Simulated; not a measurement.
**Optical spectrum of Te2Mo, level by level**

Settings are changed, step by step, from a base run on Te2Mo.

Program: an electronic-structure code. Level of theory: DFT, PBE, plane-wave PAW, default files, scalar-relativistic, independent-particle optical response without local fields. Results are calculated unless marked as measured.

Experimental background.

“Optical Constants of Several Multilayer Transition Metal Dichalcogenides Measured by Spectroscopic Ellipsometry in the 300–1700 nm Range: High Index, Anisotropy, and Hyperbolicity” (2022, pmc:9306003) reports for MoTe2, 2H, by spectroscopic ellipsometry (exfoliated thick multilayer flakes on Si): refractive index (in-plane n at 1550 nm) about 4.84.

In doubt: masses and optical values from hybrid runs of this build are listed as unsure, which bears on optical spectra.

## (1) Set-up

Symmetry: P6_3/mmc, No. 194, hexagonal system. The conventional cell has a = 3.518 Å, b = 3.518 Å, c = 13.974 Å, α = 90.00°, β = 90.00°, γ = 120.00°. Te has 3 Mo at 2.72 Å nearest. Nearest to Mo lie 6 Te at 2.72 Å. Farther neighbours and most contacts between anions are not listed.

## (2) Spectrum

With the density converged, the vertical transitions are summed over the zone.

Input file input.yaml:

```yaml
crystal:
  lattice:
    - [3.5182, 0.0, 0.0]
    - [-1.7591, 3.0468505756, 0.0]
    - [0.0, 0.0, 13.9736]
  atoms:
    - { symbol: Te, position: [0.6666666667, 0.3333333333, 0.379] }
    - { symbol: Te, position: [0.3333333333, 0.6666666667, 0.879] }
    - { symbol: Te, position: [0.6666666667, 0.3333333333, 0.121] }
    - { symbol: Te, position: [0.3333333333, 0.6666666667, 0.621] }
    - { symbol: Mo, position: [0.6666666667, 0.3333333333, 0.75] }
    - { symbol: Mo, position: [0.3333333333, 0.6666666667, 0.25] }
kpoints:
  mp_grid: { grid: [7, 7, 2] }
scf:
  occupations: { method: fixed }
hamiltonian:
  xc: pbe
  pseudopotentials: { kind: paw }
output:
  optics:
    e_range: [0, 20]
    de: 0.05
    sigma: 0.1
    nscf_kmesh: { grid: [9, 9, 2] }
    bands: { spectra_wanted_up_to: 20 }
```

Run with:

```
> dft run input.yaml --threads 4 --pin off --max-ram 8192MiB --backend cpu --events-out ev --progress --plain --runs-dir out
```

Numbers of over 12 decimals in the logs are rounded to 6 here.

What it wrote:

```text
[...]
Crystal: 6 atoms, lattice volume = 149.789 Å³
Basis set: ecut = 420 eV, 2909 PW (Γ)
Bands: 56, of which v1, the nominal top of the filled ones, is band 46 counted from 1 (45 counted from 0)
[...]
Space group: P63/mmc (ITA 194), of the structure as read, at distance tolerance 5.3e-5 Å
k-points: 16 of 98
[...]
preconditioner: auto → Resta (q_TF=auto, 2.515 Å⁻¹)  ε∞=6.9  [insulator: Δε(μ)=0.848 eV  Ē_g=7.481 eV  n_scr=52 (ndim 8)  ℏωp=18.2 eV  f_vac=0.021  ε∞_Penn≈6.9]
[...]
SCF 1 converged in 10 iterations: F = -37833.393575 eV  dr2 = 9.05e-12
[...]
SCF converged after 10 iterations
Free energy (F): -37833.393575 eV
[...]
Fermi energy:    12.477793 eV
[...]
(head of the table of spectra)
# eps_inf(xx yy zz) = 20.974701 20.974701 14.247793
# eps_inf_bands = all
# eps_inf_summed_bands(xx yy zz) = 20.906889 20.906889 14.181090
# eps_inf_completed(xx yy zz) = 20.974701 20.974701 14.247793
# k_sum = mesh_cells
# eps2_relative_error = 0.0007
# eps_inf_relative_error = 0.0037
# f_sum_n_eff(xx yy zz) = 66.537432 66.537432 66.601882 of n_electrons = 92.000000
# f_sum_n_eff_momentum_only(xx yy zz) = 40.457555 40.457555 40.406994
# n_bands = 125
# n_bands_set_by = photon_energy
# valid_up_to_ev = 28.196426
# evaluated_top_ev = 91.850000
# all_electron_strengths = true
# band_completion = completed
# lanczos_steps = 14
# wanted_up_to_ev = 20.000000
# change_inside_cells = 0.0049 (estimated)
```

It took 80 s on 4 threads of Intel Xeon 6975P-C (Granite Rapids), shared host; peak memory 2 GiB.

Numbers from this step:

| Quantity | Value |
| --- | --- |
| electronic dielectric constant ε∞, mean over x, y and z (by symmetry where fewer were run) | 18.73 |
| absorption onset, first axis (α over 10⁴ cm⁻¹, or the direct gap if that lies higher) | 1.041 eV |
| main peak of Im epsilon, first axis | 2.563 eV |
| photocurrent from vertical transitions in a film 500 nm thick on a perfect mirror (two passes), AM1.5G, no front reflection, all carriers collected | 45.81 mA/cm² |
| least direct gap on the mesh | 1.041 eV |
| bands summed | 125 |
| spectra valid up to | 28.20 eV |
| program's estimate of the k-sum error in Im epsilon | 0.07 % |
| electrons in the f-sum | 66.54 |

The Im ε has structure finer than the step of the table below, so its rows give means over 0.5 eV, whole bins alone (the curve runs from 0 to 19.1 eV). Peaks (eV: height): E ∥ x or y 1.75: 24.3, 2.55: 25.6, 3.30: 22.6, 8.50: 7.27; E ∥ z 2.05: 12.4, 3.95: 28.3, 4.65: 18.8, 6.30: 12.0.

The Im ε by photon energy; means over each step:

| photon energy (eV) | E ∥ x or y | E ∥ z |
| --- | --- | --- |
| 0.5 | 0 | 0 |
| 1.0 | 2.24 | 0.0705 |
| 1.5 | 17.4 | 2.93 |
| 2.0 | 18.7 | 10.6 |
| 2.5 | 22.3 | 7.88 |
| 3.0 | 20.7 | 9.99 |
| 3.5 | 21.2 | 14.6 |
| 4.0 | 16.0 | 24.3 |
| 4.5 | 15.0 | 16.3 |
| 5.0 | 11.4 | 11.8 |
| 5.5 | 6.17 | 6.60 |
| 6.0 | 3.56 | 9.57 |
| 6.5 | 2.95 | 10.3 |
| 7.0 | 3.02 | 8.68 |
| 7.5 | 3.93 | 8.19 |
| 8.0 | 6.49 | 6.01 |
| 8.5 | 6.97 | 6.67 |
| 9.0 | 5.64 | 6.07 |
| 9.5 | 4.44 | 4.50 |
| 10.0 | 3.03 | 2.57 |
| 10.5 | 2.45 | 1.89 |
| 11.0 | 2.33 | 1.97 |
| 11.5 | 2.07 | 1.94 |
| 12.0 | 2.01 | 2.60 |
| 12.5 | 1.74 | 1.69 |
| 13.0 | 1.44 | 1.39 |
| 13.5 | 1.18 | 0.948 |
| 14.0 | 1.06 | 0.747 |
| 14.5 | 0.969 | 0.764 |
| 15.0 | 0.826 | 0.619 |
| 15.5 | 0.650 | 0.464 |
| 16.0 | 0.564 | 0.491 |
| 16.5 | 0.487 | 0.465 |
| 17.0 | 0.434 | 0.436 |
| 17.5 | 0.407 | 0.390 |
| 18.0 | 0.360 | 0.308 |
| 18.5 | 0.293 | 0.300 |

## (3) Base functional on a coarse mesh, 6×6×2

A hybrid is affordable only on a coarse mesh and without interpolation, so the base functional is run as a yardstick in that way too.

input.yaml, the sections that differ from step 2:

```yaml
kpoints:
  mp_grid: { grid: [5, 5, 1] }
scf:
  occupations: { method: fixed }
  n_extra_bands: 20
output:
  optics:
    e_range: [0, 12]
    de: 0.05
    sigma: 0.2
    nscf_kmesh: { grid: [6, 6, 2] }
    kdotp_interpolation: "off"
    bands: scf
# crystal, hamiltonian: as in step 2
```

What it wrote:

```text
[...]
Crystal: 6 atoms, lattice volume = 149.789 Å³
Basis set: ecut = 420 eV, 2909 PW (Γ)
Bands: 66, of which v1, the nominal top of the filled ones, is band 46 counted from 1 (45 counted from 0)
[...]
k-points: 5 of 25
[...]
SCF 1 converged in 10 iterations: F = -37833.337852 eV  dr2 = 4.89e-12
[...]
SCF converged after 10 iterations
Free energy (F): -37833.337852 eV
[...]
Fermi energy:    12.478855 eV
[...]
(head of the table of spectra)
# eps_inf(xx yy zz) = 21.260940 21.260940 14.252870
# eps_inf_bands = summed_by_request
# eps_inf_summed_bands(xx yy zz) = 21.260940 21.260940 14.252870
# k_sum = mesh_points (output.optics.kdotp_interpolation: off)
# eps_inf_relative_error = 0.0825
# f_sum_n_eff(xx yy zz) = 40.098546 40.098546 41.156338 of n_electrons = 92.000000
# f_sum_n_eff_momentum_only(xx yy zz) = 31.404591 31.404591 32.046911
# n_bands = 66
# valid_up_to_ev = 9.674168
# loss_band_truncation_warned_of = loss_summed_bands_xx loss_summed_bands_yy
# evaluated_top_ev = 73.250000
# all_electron_strengths = true
```

Elapsed: 1.9 s, on 4 threads; peak memory 0.49 GiB; 6.1 s of CPU time.

Read-outs, printed or worked out from the files:

* electronic dielectric constant ε∞, mean over x, y and z (by symmetry where fewer were run): 18.92
* least direct gap on the mesh: 1.040 eV
* bands summed: 66
* spectra valid up to: 9.674 eV
* electrons in the f-sum: 40.10

The sum runs over mesh points 0.34 Å⁻¹ apart with no interpolation, so peaks are partly noise of the mesh, and static values can be far off.

The runs together, line E ∥ x or y. The Im ε, E ∥ x or y by photon energy; read off at these points:

| photon energy (eV) | base run | base functional on a coarse mesh, 6×6×2 |
| --- | --- | --- |
| 0.0 | 0 | 0 |
| 1.0 | 0.806 | 6.86 |
| 1.8 | 23.0 | 21.2 |
| 2.0 | 16.1 | 14.3 |
| 2.5 | 24.3 | 26.5 |
| 2.6 | 25.2 | 26.1 |
| 3.0 | 19.7 | 14.2 |
| 3.3 | 22.6 | 25 |
| 3.4 | 21.4 | 25.3 |
| 4.0 | 15.7 | 19.9 |
| 5.0 | 11.1 | 10.8 |
| 6.0 | 3.35 | 3.37 |
| 7.0 | 3.15 | 3.56 |
| 8.0 | 6.80 | 5.79 |
| 8.5 | 7.27 | 8.13 |
| 9.0 | 6.03 | 4.28 |
| 10.0 | 2.94 | - |
| 11.0 | 2.34 | - |
| 12.0 | 2.10 | - |
| 13.0 | 1.44 | - |
| 14.0 | 1.04 | - |
| 15.0 | 0.821 | - |
| 16.0 | 0.568 | - |
| 17.0 | 0.434 | - |
| 18.0 | 0.356 | - |
| 19.0 | 0.281 | - |

ε∞ goes from 18.7 to 18.9 and the least direct gap stays at 1.04 eV, in 2.4 % of the base run's time. The lines are 0.2 eV wide here and 0.1 eV there, which moves peaks by itself. This run lacks the estimate for the higher bands; the summed bands alone gave 18.7 in the other.

## (4) Hybrid HSE06

With a share of exact exchange the empty bands move up; the electron-hole attraction is still left out at this level.

This step: DFT, HSE06, plane-wave PAW, default files, scalar-relativistic, independent-particle optical response without local fields.

Edit input.yaml of step 3 so:

```diff
@@ -18,3 +18,3 @@
 hamiltonian:
-  xc: pbe
+  xc: hse06
   pseudopotentials: { kind: paw }
@@ -26,3 +26,2 @@
     nscf_kmesh: { grid: [6, 6, 2] }
-    kdotp_interpolation: "off"
     bands: scf
```

What it wrote:

```text
[...]
Crystal: 6 atoms, lattice volume = 149.789 Å³
Basis set: ecut = 420 eV, 2909 PW (Γ)
Bands: 66, of which v1, the nominal top of the filled ones, is band 46 counted from 1 (45 counted from 0)
[...]
k-points: 5 of 25
[...]
SCF 4 converged in 5 iterations: F = -37855.060118 eV  dr2 = 1.62e-12
[...]
Free energy (F): -37855.060118 eV
[...]
Fermi energy:    12.174141 eV
[...]
(head of the table of spectra)
# eps_inf(xx yy zz) = 16.045769 16.045769 11.029861
# eps_inf_bands = summed_by_request
# eps_inf_summed_bands(xx yy zz) = 16.045769 16.045769 11.029861
# k_sum = mesh_points (a hybrid's exchange is known at the k-points alone)
# f_sum_n_eff(xx yy zz) = 44.963665 44.963665 46.062881 of n_electrons = 92.000000
# f_sum_n_eff_momentum_only(xx yy zz) = 28.117802 28.117802 28.712226
# n_bands = 66
# valid_up_to_ev = 5.987231
# loss_band_truncation_warned_of = loss_summed_bands_xx loss_summed_bands_yy loss_summed_bands_zz
# evaluated_top_ev = 78.250000
# all_electron_strengths = true
```

Elapsed: 5.6 min, on 4 threads; peak memory 1.5 GiB; 20 min of CPU time.

Read-outs, printed or worked out from the files:

| Quantity | Value |
| --- | --- |
| electronic dielectric constant ε∞, mean over x, y and z (by symmetry where fewer were run) | 14.37 |
| least direct gap on the mesh | 1.458 eV |
| spectra valid up to | 5.987 eV |
| electrons in the f-sum | 44.96 |

The sum runs over mesh points 0.34 Å⁻¹ apart with no interpolation, so peaks are partly noise of the mesh, and static values can be far off.

The runs together, line E ∥ x or y. Table of Im ε, E ∥ x or y by photon energy; read off at these points:

| photon energy (eV) | yardstick | hybrid HSE06 |
| --- | --- | --- |
| 0.00 | 0 | 0 |
| 0.50 | 0.00284 | 0 |
| 1.00 | 6.86 | 0.0183 |
| 1.50 | 11.7 | 8.01 |
| 1.75 | 21.2 | 7.68 |
| 2.00 | 14.3 | 8.18 |
| 2.50 | 26.5 | 12.9 |
| 3.00 | 14.2 | 21.6 |
| 3.15 | 18.5 | 23.0 |
| 3.35 | 25.6 | 21.9 |
| 3.50 | 22.8 | 17.2 |
| 4.00 | 19.9 | 19.8 |
| 4.10 | 18.9 | 21.7 |
| 4.50 | 16.7 | 13.3 |
| 5.00 | 10.8 | 14.5 |
| 5.50 | 5.43 | 12.8 |
| 6.00 | 3.37 | - |
| 6.50 | 3.34 | - |
| 7.00 | 3.56 | - |
| 7.50 | 4.82 | - |
| 8.00 | 5.79 | - |
| 8.50 | 8.13 | - |
| 9.00 | 4.28 | - |
| 9.50 | 4.07 | - |

Against “base functional on a coarse mesh, 6×6×2”: ε∞ goes from 18.9 to 14.4 and the least direct gap goes from 1.04 to 1.46 eV, at 174 times that run's time.

## (5) Functional LDA

The cell stays as it is, so only the potential changes with the functional.

This step: DFT, LDA, plane-wave PAW, default files, scalar-relativistic, independent-particle optical response without local fields.

Edit input.yaml of step 4 so:

```diff
@@ -13,8 +13,7 @@
 kpoints:
-  mp_grid: { grid: [5, 5, 1] }
+  mp_grid: { grid: [7, 7, 2] }
 scf:
   occupations: { method: fixed }
-  n_extra_bands: 20
 hamiltonian:
-  xc: hse06
+  xc: lda
   pseudopotentials: { kind: paw }
@@ -22,6 +21,6 @@
   optics:
-    e_range: [0, 12]
+    e_range: [0, 20]
     de: 0.05
-    sigma: 0.2
-    nscf_kmesh: { grid: [6, 6, 2] }
-    bands: scf
+    sigma: 0.1
+    nscf_kmesh: { grid: [9, 9, 2] }
+    bands: { spectra_wanted_up_to: 20 }
```

What it wrote:

```text
[...]
Crystal: 6 atoms, lattice volume = 149.789 Å³
Basis set: ecut = 420 eV, 2909 PW (Γ)
Bands: 56, of which v1, the nominal top of the filled ones, is band 46 counted from 1 (45 counted from 0)
[...]
k-points: 16 of 98
[...]
SCF 1 converged in 10 iterations: F = -36996.207628 eV  dr2 = 9.44e-12
[...]
SCF converged after 10 iterations
Free energy (F): -36996.207628 eV
[...]
Fermi energy:    12.162371 eV
[...]
(head of the table of spectra)
# eps_inf(xx yy zz) = 21.269714 21.269714 14.546385
# eps_inf_bands = all
# eps_inf_summed_bands(xx yy zz) = 21.201824 21.201824 14.479534
# eps_inf_completed(xx yy zz) = 21.269714 21.269714 14.546385
# k_sum = mesh_cells
# eps2_relative_error = 0.0007
# eps_inf_relative_error = 0.0037
# f_sum_n_eff(xx yy zz) = 66.740741 66.740741 66.808402 of n_electrons = 92.000000
# f_sum_n_eff_momentum_only(xx yy zz) = 40.523472 40.523472 40.464610
# n_bands = 125
# n_bands_set_by = photon_energy
# valid_up_to_ev = 28.163040
# evaluated_top_ev = 91.650000
# all_electron_strengths = true
# band_completion = completed
# lanczos_steps = 14
# wanted_up_to_ev = 20.000000
# change_inside_cells = 0.0049 (estimated)
```

Wall time 73 s (4 threads); peak memory 2 GiB; 4.8 min of CPU time.

Numbers from this step:

```
electronic dielectric constant ε∞, mean over x, y and z (by symmetry where fewer were run)                                                          : 19.03
absorption onset, first axis (α over 10⁴ cm⁻¹, or the direct gap if that lies higher)                                                               : 1.034 eV
main peak of Im epsilon, first axis                                                                                                                 : 2.543 eV
photocurrent from vertical transitions in a film 500 nm thick on a perfect mirror (two passes), AM1.5G, no front reflection, all carriers collected : 46.14 mA/cm²
least direct gap on the mesh                                                                                                                        : 1.034 eV
bands summed                                                                                                                                        : 125
spectra valid up to                                                                                                                                 : 28.16 eV
electrons in the f-sum                                                                                                                              : 66.74
```

The Im ε, E ∥ x or y has structure finer than the step of the table below, so its rows give means over 0.5 eV, whole bins alone (the curve runs from 0 to 19.1 eV). Peaks (eV: height): base run 1.75: 24.3, 2.55: 25.6, 3.30: 22.6, 8.50: 7.27; functional LDA 1.70: 24.4, 2.55: 25.9, 3.30: 22.9, 8.50: 7.02.

The runs together, line E ∥ x or y. Table of Im ε, E ∥ x or y by photon energy; means over each step:

| photon energy (eV) | base run | functional LDA |
| --- | --- | --- |
| 0.5 | 0 | 0 |
| 1.0 | 2.24 | 2.38 |
| 1.5 | 17.4 | 17.9 |
| 2.0 | 18.7 | 19.3 |
| 2.5 | 22.3 | 22.8 |
| 3.0 | 20.7 | 21.0 |
| 3.5 | 21.2 | 21.3 |
| 4.0 | 16.0 | 16.0 |
| 4.5 | 15.0 | 15.0 |
| 5.0 | 11.4 | 11.0 |
| 5.5 | 6.17 | 5.96 |
| 6.0 | 3.56 | 3.53 |
| 6.5 | 2.95 | 2.90 |
| 7.0 | 3.02 | 3.05 |
| 7.5 | 3.93 | 4.00 |
| 8.0 | 6.49 | 6.41 |
| 8.5 | 6.97 | 6.68 |
| 9.0 | 5.64 | 5.51 |
| 9.5 | 4.44 | 4.41 |
| 10.0 | 3.03 | 3.03 |
| 10.5 | 2.45 | 2.41 |
| 11.0 | 2.33 | 2.32 |
| 11.5 | 2.07 | 2.06 |
| 12.0 | 2.01 | 2.00 |
| 12.5 | 1.74 | 1.73 |
| 13.0 | 1.44 | 1.47 |
| 13.5 | 1.18 | 1.20 |
| 14.0 | 1.06 | 1.06 |
| 14.5 | 0.969 | 0.986 |
| 15.0 | 0.826 | 0.845 |
| 15.5 | 0.650 | 0.660 |
| 16.0 | 0.564 | 0.575 |
| 16.5 | 0.487 | 0.496 |
| 17.0 | 0.434 | 0.445 |
| 17.5 | 0.407 | 0.416 |
| 18.0 | 0.360 | 0.366 |
| 18.5 | 0.293 | 0.298 |

ε∞ goes from 18.7 to 19.0, the least direct gap goes from 1.04 to 1.03 eV, the onset goes from 1.04 to 1.03 eV and the main peak goes from 2.56 to 2.54 eV, at about the same cost.

## (6) Functional r2SCAN

The geometry of step 2 again, with the functional and the cutoff changed.

One rung up from the GGA: a meta-GGA.

This step: DFT, r2SCAN, plane-wave PAW, default files, scalar-relativistic, independent-particle optical response without local fields.

Edit input.yaml of step 5 so:

```diff
@@ -17,3 +17,3 @@
 hamiltonian:
-  xc: lda
+  xc: r2scan
   pseudopotentials: { kind: paw }
```

Total energies of two functionals don't compare. The cutoff isn't typed and follows the default for these files.

What it wrote:

```text
[...]
Crystal: 6 atoms, lattice volume = 149.789 Å³
Basis set: ecut = 500 eV, 3795 PW (Γ), exchange–correlation on 108×108×432 points (64 copies of the dense FFT grid, shifted against one another)
Bands: 56, of which v1, the nominal top of the filled ones, is band 46 counted from 1 (45 counted from 0)
[...]
k-points: 16 of 98
[...]
SCF 1 converged in 11 iterations: F = -37916.225297 eV  dr2 = 3.53e-13
[...]
SCF converged after 11 iterations
Free energy (F): -37916.225297 eV
[...]
Fermi energy:    12.386215 eV
[...]
(head of the table of spectra)
# eps_inf(xx yy zz) = 19.058649 19.058649 12.714922
# eps_inf_bands = all
# eps_inf_summed_bands(xx yy zz) = 18.994665 18.994665 12.651981
# eps_inf_completed(xx yy zz) = 19.058649 19.058649 12.714922
# k_sum = mesh_cells
# eps2_relative_error = 0.0007
# eps_inf_relative_error = 0.0037
# f_sum_n_eff(xx yy zz) = 69.878771 69.878771 69.984966 of n_electrons = 92.000000
# f_sum_n_eff_momentum_only(xx yy zz) = 38.649827 38.649827 38.583569
# n_bands = 125
# n_bands_set_by = photon_energy
# valid_up_to_ev = 29.637702
# evaluated_top_ev = 95.300000
# all_electron_strengths = true
# band_completion = completed
# lanczos_steps = 18
# wanted_up_to_ev = 20.000000
# change_inside_cells = 0.0050 (estimated)
```

The job ended after 1.7 min (4 threads; peak memory 2.4 GiB; 6.3 min of CPU time).

This step gave:

- electronic dielectric constant ε∞, mean over x, y and z (by symmetry where fewer were run): 16.94
- absorption onset, first axis (α over 10⁴ cm⁻¹, or the direct gap if that lies higher): 1.126 eV
- main peak of Im epsilon, first axis: 2.746 eV
- photocurrent from vertical transitions in a film 500 nm thick on a perfect mirror (two passes), AM1.5G, no front reflection, all carriers collected: 43.30 mA/cm²
- least direct gap on the mesh: 1.126 eV
- spectra valid up to: 29.64 eV
- electrons in the f-sum: 69.88

(Part 1 of 2 ends here.)

[Logs are printed without paths, hosts, clocks, repeated set-up lines and the standing remarks that a program may print on its own settings, such as how far it seeks lower states.]

[Hosts, paths, dates, database ids (printed as entryN), source tags and the programs' standing remarks are cut or masked in the printed files.]
